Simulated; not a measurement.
**LaHg (Pm-3m): following an unstable mode**

Wanted: the energy along a soft mode of LaHg (Pm-3m) and the structure at the end.

Method: DFT PBEsol, scalar-relativistic, plane waves, PAW; PAW set soft_1.

This is a report of a sequence of runs, with most program output left out.

## 1. The starting structure

The structure is cubic, space group Pm-3m (No. 221). The conventional cell has a = 3.836 Å, b = 3.836 Å, c = 3.836 Å, α = 90.00°, β = 90.00°, γ = 90.00°. La has 8 Hg at 3.32 Å nearest. Hg has 8 La at 3.32 Å nearest. Farther neighbours are not listed.

As a file:

```cif
data_structure
_symmetry_space_group_name_H-M 'P 1'
_symmetry_Int_Tables_number 1
_cell_length_a 3.8364
_cell_length_b 3.8364
_cell_length_c 3.8364
_cell_angle_alpha 90.000
_cell_angle_beta 90.000
_cell_angle_gamma 90.000
_cell_volume 56.46
loop_
_atom_site_label
_atom_site_type_symbol
_atom_site_fract_x
_atom_site_fract_y
_atom_site_fract_z
_atom_site_occupancy
La1 La 0.50000 0.50000 0.50000 1
Hg2 Hg 0.00000 0.00000 0.00000 1
```

## 2. Response at finite wavevector

The cell comes from relaxations at this level that are not shown. Stability and thermal properties need the whole zone. Linear response on a 4×4×4 q mesh gives force constants as far as a supercell of that size would.

File input.yaml:

```yaml
crystal:
  lattice:
    - [3.836386976, 0.0, 0.0]
    - [0.0, 3.836386976, 0.0]
    - [0.0, 0.0, 3.836386976]
  atoms:
    - { symbol: La, position: [0.5, 0.5, 0.5] }
    - { symbol: Hg, position: [0.0, 0.0, 0.0] }
kpoints:
  mp_grid: { grid: [12, 12, 12] }
hamiltonian:
  xc: pbesol
  pseudopotentials: { kind: paw, paw: { folder: soft_1 }, xc_functional: pbe }
scf:
  occupations: { method: methfessel_paxton, width: 0.2 }
output:
  eigenvalues: true
phonons:
  method: dfpt
  qmesh: [4, 4, 4]
  temperatures: { t_max: 1000, t_step: 50 }
  qpath:
    path:
      - [[0.0, 0.0, 0.0], [0.0, 0.5, 0.0], [0.5, 0.5, 0.0], [0.0, 0.0, 0.0], [0.5, 0.5, 0.5], [0.0, 0.5, 0.0]]
      - [[0.5, 0.5, 0.5], [0.5, 0.5, 0.0]]
    npoints: 10
```

Run with:

```console
$ dft run input.yaml --threads 4 --pin off --max-ram 10240MiB --backend cpu --events-out ev --progress --plain --runs-dir out
```

It took 5.7 min on 4 threads of AMD EPYC 9R14 (Zen 4), shared host; peak memory 3.6 GiB; 21 min of CPU time.

Numbers from this step:

* volume per atom: 28.23 Å³
* gap on the k-mesh: 0 eV
* sum-rule residual before enforcement: 4.69e-5 eV/Å²
* lowest frequency on the path: -25.08 cm⁻¹
* point group: m-3m
* highest frequency on the path or at a solved wavevector: 107.8 cm⁻¹
* highest optical mode at the zone centre (no LO-TO term): 80.63 cm⁻¹
* lowest optical zone-centre mode: 80.63 cm⁻¹
* lowest mode on the q mesh (acoustic modes at Γ apart): -25.08 cm⁻¹

Frequencies (cm⁻¹) solved at each irreducible wavevector; negative means imaginary. Frequencies by wavevector, by row:

```
q in reciprocal lattice units  star  mode 1  mode 2  mode 3  mode 4  mode 5  mode 6
                        0 0 0     1       0       0       0    80.6    80.6    80.6
                     0 0 0.25     6    33.2    33.2    47.8    77.5    77.5    85.7
                     0 0 -0.5     3    53.8    53.8    64.5    71.8    71.8    89.8
                  0 0.25 0.25    12    14.9    40.9    56.2    71.7    85.7      89
                  0 0.25 -0.5    12    29.4    37.2    54.5    63.4    94.2     100
                  0 -0.5 -0.5     3   -25.1   -25.1    51.6    57.6   103.5   103.5
               0.25 0.25 0.25     8    38.9    38.9    43.5    88.2    88.2    88.3
               0.25 0.25 -0.5    12    19.2    40.9    53.6    85.6    90.8     102
               0.25 -0.5 -0.5     6    34.7    34.7    56.8    75.4   106.7   106.7
               -0.5 -0.5 -0.5     1      57      57      57   107.8   107.8   107.8
```

Interpolated from a 4×4×4 q mesh. The phonon branches at the labelled points (cm⁻¹):

```
    point  branch 1  branch 2  branch 3  branch 4  branch 5  branch 6
        Γ         0         0         0        81        81        81
  halfway        33        33        48        78        78        86
        X        54        54        64        72        72        90
  halfway        29        37        54        63        94       100
        M       -25       -25        52        58       104       104
  halfway        15        41        56        72        86        89
        Γ         0         0         0        81        81        81
  halfway        39        39        44        88        88        88
        R        57        57        57       108       108       108
  halfway        19        41        54        86        91       102
        X        54        54        64        72        72        90
jump to R        57        57        57       108       108       108
  halfway        35        35        57        75       107       107
        M       -25       -25        52        58       104       104
```

Symmetry leaves 10 wavevectors to solve. The lowest mode among them, the acoustic zeros apart, lies at q = (0, -0.5, -0.5) and is imaginary, 25.1i cm⁻¹, so the energy falls along it.

## 3. The mode frozen in, largest atomic shift 0 Å

The mode followed lies at q = (0, -0.5, -0.5) with frequency 25.1i cm⁻¹ and is 2-fold degenerate, the softest among the wavevectors solved. At small amplitude the distorted cell has space group no. 10 by a symmetry search on the positions. The undistorted cell that holds it gives the zero of energy on the same k mesh.

System of this step: LaHg. Symmetry: Pm-3m, No. 221, cubic system. The conventional cell has a = 3.836 Å, b = 3.836 Å, c = 3.836 Å, α = 90.00°, β = 90.00°, γ = 90.00°. Nearest to La lie 8 Hg at 3.32 Å. Hg has 8 La at 3.32 Å nearest. Farther neighbours are not listed.

input.yaml, the sections that differ from step 2:

```yaml
crystal:
  lattice:
    - [-3.836386976, 0.0, 0.0]
    - [0.0, -3.836386976, -3.836386976]
    - [0.0, -3.836386976, 3.836386976]
  atoms:
    - { symbol: La, position: [0.5, 0.0, 0.5] }
    - { symbol: La, position: [0.5, 0.5, 0.0] }
    - { symbol: Hg, position: [0.0, 0.5, 0.5] }
    - { symbol: Hg, position: [0.0, 0.0, 0.0] }
kpoints:
  mp_grid: { grid: [12, 8, 8] }
output:
  forces: true
  stress: true
  eigenvalues: true
# hamiltonian, scf: as in step 2
# phonons: removed
```

It took 5 s on 4 threads; peak memory 0.76 GiB.

Numbers from this step:

- pressure: 0.001195 GPa
- energy from the undistorted cell: 0 meV/atom

The run ends at a pressure of 0.00 GPa.

## 4. The mode frozen in, largest atomic shift 0.22 Å

The atoms are moved along the unstable eigenvector, the largest shift by 0.22 Å, with the cell fixed.

input.yaml, the sections that differ from step 3:

```yaml
crystal:
  lattice:
    - [-3.836386976, 0.0, 0.0]
    - [0.0, -3.836386976, -3.836386976]
    - [0.0, -3.836386976, 3.836386976]
  atoms:
    - { symbol: La, position: [0.5, 0.0244989119, 0.5166529778] }
    - { symbol: La, position: [0.5, 0.4755010881, -0.0166529778] }
    - { symbol: Hg, position: [0.0, 0.5335354367, 0.4772045026] }
    - { symbol: Hg, position: [0.0, -0.0335354367, 0.0227954974] }
# kpoints, hamiltonian, scf, output: as in step 3
```

Wall time 12 s (4 threads); peak memory 1.1 GiB; 45 s of CPU time.

This step gave:

```yaml
pressure: -0.6216 GPa
energy_from_the_undistorted_cell: -2.969 meV/atom
```

The energy, extrapolated to zero smearing, is -2.97 meV/atom against the undistorted cell.

The run ends at a pressure of -0.62 GPa, with forces up to 0.0074 eV/Å.

## 5. Energy along the mode, all amplitudes (two of the runs are shown above)

An imaginary frequency means negative curvature, so the energy should fall and then rise again as anharmonic terms take over.

Numbers from this step:

- depth at the lowest point sampled: 2.969 meV/atom
- largest atomic shift at that point: 0.22 Å

Energy from the parent against largest atomic shift:

```
largest atomic shift (Å)  energy from the parent (meV/atom)
                   0.000                                  0
                   0.040                             -0.246
                   0.080                             -0.892
                   0.140                              -2.13
                   0.220                              -2.97
                   0.320                              0.944
                   0.450                               25.2
```

Displacement at unit largest shift by atom:

```
atom  x (Å)   y (Å)   z (Å)   size
 La1  0.000  -0.718  -0.137  0.731
 La2  0.000   0.718   0.137  0.731
 Hg3  0.000  -0.187  -0.982  1.000
 Hg4  0.000   0.187   0.982  1.000
```

The lowest of the steps tried is at 0.22 Å, 2.97 meV/atom below the parent; the bottom of the well need not coincide with a step.

## 6. Relaxation from the frozen mode

Starting from the lowest point found, all atoms and the cell are let go, so that strain and other modes of the same symmetry can join in.

Changes to input.yaml since step 4:

```diff
@@ -21 +21,6 @@
   eigenvalues: true
+relax:
+  adjacent_minimum: "off"
+  f_tol: 0.002
+  max_steps: 120
+  cell: { stress_tol: 0.03 }
```

It took 98 s on 4 threads; peak memory 1.2 GiB; 6.3 min of CPU time.

The steps of the relaxation:

```
step  energy less that of the first step (eV)  largest force component (eV/Å)  pressure (GPa)  volume (Å³)
   1                                   0.0000                          0.0072           -0.62       112.93
   2                                  -0.0045                          0.0319            0.31       111.13
   3                                  -0.0079                          0.0263            0.14       111.22
   4                                   0.0026                          0.1416           -0.82       110.14
   5                                  -0.0202                          0.0414           -0.09       110.72
   6                                  -0.0233                          0.0479           -0.36       109.89
   7                                  -0.0270                          0.0147            0.15       109.45
   8                                  -0.0271                          0.0022           -0.12       109.94
   9                                  -0.0272                          0.0012            0.00       109.70
 10*                                  -0.0268                          0.0011            0.00       109.70
```

Relaxation steps marked * repeat the geometry before them on a plane-wave basis chosen anew for their cell, so energy and pressure can jump there. Relaxation step 4 was tried and not accepted.

Forces are held to the 4 operations that the run works with; a distortion that breaks them can't arise in this run.

```
     cell as run  before  after  change
           a (Å)   3.836  3.712  -3.3 %
           b (Å)   5.425  5.591  +3.1 %
           c (Å)   5.425  5.286  -2.6 %
           α (°)   90.00  90.01  +0.0 %
volume (Å³/atom)   28.23  27.43  -2.9 %
```

The atoms that moved most (Å, as changes of fractional coordinates times the final cell):

```
atom     dx      dy      dz  length
 Hg4  0.000   0.198   0.029   0.200
 Hg3  0.000  -0.198  -0.029   0.200
 La2  0.000   0.023   0.146   0.148
 La1  0.000  -0.023  -0.146   0.148
```

Final coordinates:

```xyz
4
Lattice="-3.7116 0.0000 0.0000 0.0000 -3.9533 -3.9541 0.0000 -3.7375 3.7383" Properties=species:S:1:pos:R:3 pbc="T T T"
La   -1.8558   -2.0508    1.6884
La   -1.8558   -1.7946   -1.7963
Hg    0.0000   -4.0905   -0.3546
Hg    0.0000    0.2451    0.2467
```

Numbers from this step:

| Property | Result |
| --- | --- |
| pressure | -7.19e-4 GPa |
| volume per atom | 27.43 Å³ |

The distorted start has space group P2/m; the relaxation ends in Pmma.

## 7. The new phase in its own primitive cell

The relaxed structure is symmetrised, reduced to its primitive cell and relaxed tightly, as its phonons need.

input.yaml, the sections that differ from step 6:

```yaml
crystal:
  lattice:
    - [5.2862178794, 0.0, 0.0]
    - [0.0, 3.7115789378, 0.0]
    - [0.0, 0.0, 5.5913494352]
  atoms:
    - { symbol: La, position: [0.25, 0.5, 0.795871559] }
    - { symbol: La, position: [0.75, 0.5, 0.204128441] }
    - { symbol: Hg, position: [0.25, 0.0, 0.3121910513] }
    - { symbol: Hg, position: [0.75, 0.0, 0.6878089487] }
kpoints:
  mp_grid: { grid: [8, 12, 8] }
relax:
  adjacent_minimum: "off"
  f_tol: 0.001
  max_steps: 60
  cell: { stress_tol: 0.01 }
# hamiltonian, scf, output: as in step 6
```

Run time: 18 s. Hardware: 4 threads; peak memory 0.9 GiB.

Little changed from the start: no atom moved by 0.005 Å and no cell edge by 0.1 %.

Numbers from this step:

```
pressure : -0.005113 GPa
```

The largest force component left is 0.16 meV/Å and the pressure is -0.005 GPa, within the tolerances set. The cell now holds 27.43 Å³/atom.

## 8. Modes of the new phase, k-mesh 8×12×8

A relaxed structure may still be a saddle point, so its zone-centre modes are computed. No field response is asked, since the mesh shows no gap.

input.yaml, the sections that differ from step 7:

```yaml
crystal:
  lattice:
    - [5.2865911495, 0.0, 0.0]
    - [0.0, 3.7113441467, 0.0]
    - [0.0, 0.0, 5.5912487094]
  atoms:
    - { symbol: La, position: [0.25, 0.5, 0.7959620343] }
    - { symbol: La, position: [0.75, 0.5, 0.2040379657] }
    - { symbol: Hg, position: [0.25, 0.0, 0.3122214185] }
    - { symbol: Hg, position: [0.75, 0.0, 0.6877785815] }
output:
  eigenvalues: true
phonons:
  method: dfpt
# kpoints, hamiltonian, scf: as in step 7
# relax: removed
```

Run time: 90 s. Hardware: 4 threads; peak memory 2.8 GiB; 5.6 min of CPU time.

This step gave:

* sum-rule residual before enforcement: 1.29e-4 eV/Å²
* point group: mmm
* highest optical mode at the zone centre (no LO-TO term): 115.1 cm⁻¹
* lowest optical zone-centre mode: 30.83 cm⁻¹

Patterns of degenerate modes are one choice out of their space. The modes at Γ (shares of kinetic energy by element, %):

```
mode  frequency (cm⁻¹)  symmetry  La %  Hg %
   1               0.0  acoustic    41    59
   2               0.0  acoustic    41    59
   3               0.0  acoustic    41    59
   4              30.8       B2g    33    67
   5              46.7        Ag    32    68
   6              51.1       B3g    20    80
   7              60.8       B3g    80    20
   8              83.6       B2u    59    41
   9              94.2       B3u    59    41
  10              94.7       B1u    59    41
  11             103.8        Ag    68    32
  12             115.1       B2g    67    33
```

Displacements in mode 4 (30.8 cm⁻¹), the largest set to 1:
```
La1  0.84  0.00  0.00
La2 -0.84  0.00  0.00
Hg3 -1.00  0.00  0.00
Hg4  1.00  0.00  0.00
```

Displacements in mode 10 (94.7 cm⁻¹), the largest set to 1:
```
La1  0.00  0.00  1.00
La2  0.00  0.00  1.00
Hg3  0.00  0.00 -0.69
Hg4  0.00  0.00 -0.69
```

Before it was imposed, the acoustic sum rule was missed by 1.3e-4 eV/Å². Small misses are needed for a sound result but don't prove that mesh and cutoff are converged. The lowest optical mode is real, 30.8 cm⁻¹.

## 9. The phases reached

The phases reached along the modes that were followed are set side by side.

Energies are those of the first relaxation, on the mesh of the frozen mode; space group, volume and gap are those of the last relaxation. Phases, by row:

```
               mode frozen in  space group  energy from parent (meV/atom)  volume (Å³/atom)  gap on mesh (eV)  lowest zone-centre optical mode (cm⁻¹)  largest shift (Å)
                       parent        Pm-3m                              0             28.23                 0                                       –                  –
q = (0, -0.5, -0.5), 25i cm⁻¹         Pmma                         -10.19             27.43                 0                                    30.7              0.347
q = (0, -0.5, -0.5), 25i cm⁻¹         Cmmm                          -6.16             27.72                 0                                       8              0.275
q = (0, -0.5, -0.5), 25i cm⁻¹         Pmma                         -10.19             27.43                 0                                    30.8              0.348
```

## 10. Outcome

| Item | Value |
| --- | --- |
| unstable mode of the parent | q = (0, -0.5, -0.5), 25i cm⁻¹ |
| depth at the lowest point sampled | 2.97 meV/atom |
| largest atomic shift at that point | 0.22 Å |
| space group reached (within 0.01 Å) | Pmma |
| energy gained over the parent (first relaxation, on the mesh of the frozen mode) | 10.2 meV/atom |
| volume per atom, phase reached | 27.4 Å³ |
| lowest optical zone-centre mode, phase reached | 30.8 cm⁻¹ |
| highest optical mode at the zone centre (no LO-TO term), phase reached | 115 cm⁻¹ |

Along this mode the structure falls into Pmma, 10.2 meV/atom below the parent. At the parent's cell the well is 2.969 meV/atom deep on the steps tried, with its lowest point at a shift of 0.22 Å. Relaxing atoms and cell changes the gain by +7.22 meV/atom against the lowest step (energies at zero smearing). Most of the total comes from this relaxation. The new phase has no imaginary mode at the zone centre of its cell; other wavevectors were not checked. Of the 3 patterns followed to their end from this parent, this one reaches the lowest energy. Each path keeps the symmetry of its pattern, so a lower phase may lie along a pattern not tried. With no gap, or one that is small against the smearing, the frequencies hang on the k mesh and the smearing, most of all near Kohn anomalies. The phonon runs are without spin polarisation, although the cell has an odd electron count. Spin-orbit coupling is left out, which can matter for the heavy elements here. The PAW files were made for PBE and serve the other functionals too.

[Logs are printed without paths, hosts, clocks, repeated set-up lines and the standing remarks that a program may print on its own settings, such as how far it seeks lower states.]

[Hosts, paths, dates, database ids (printed as entryN), source tags and the programs' standing remarks are cut or masked in the printed files.]
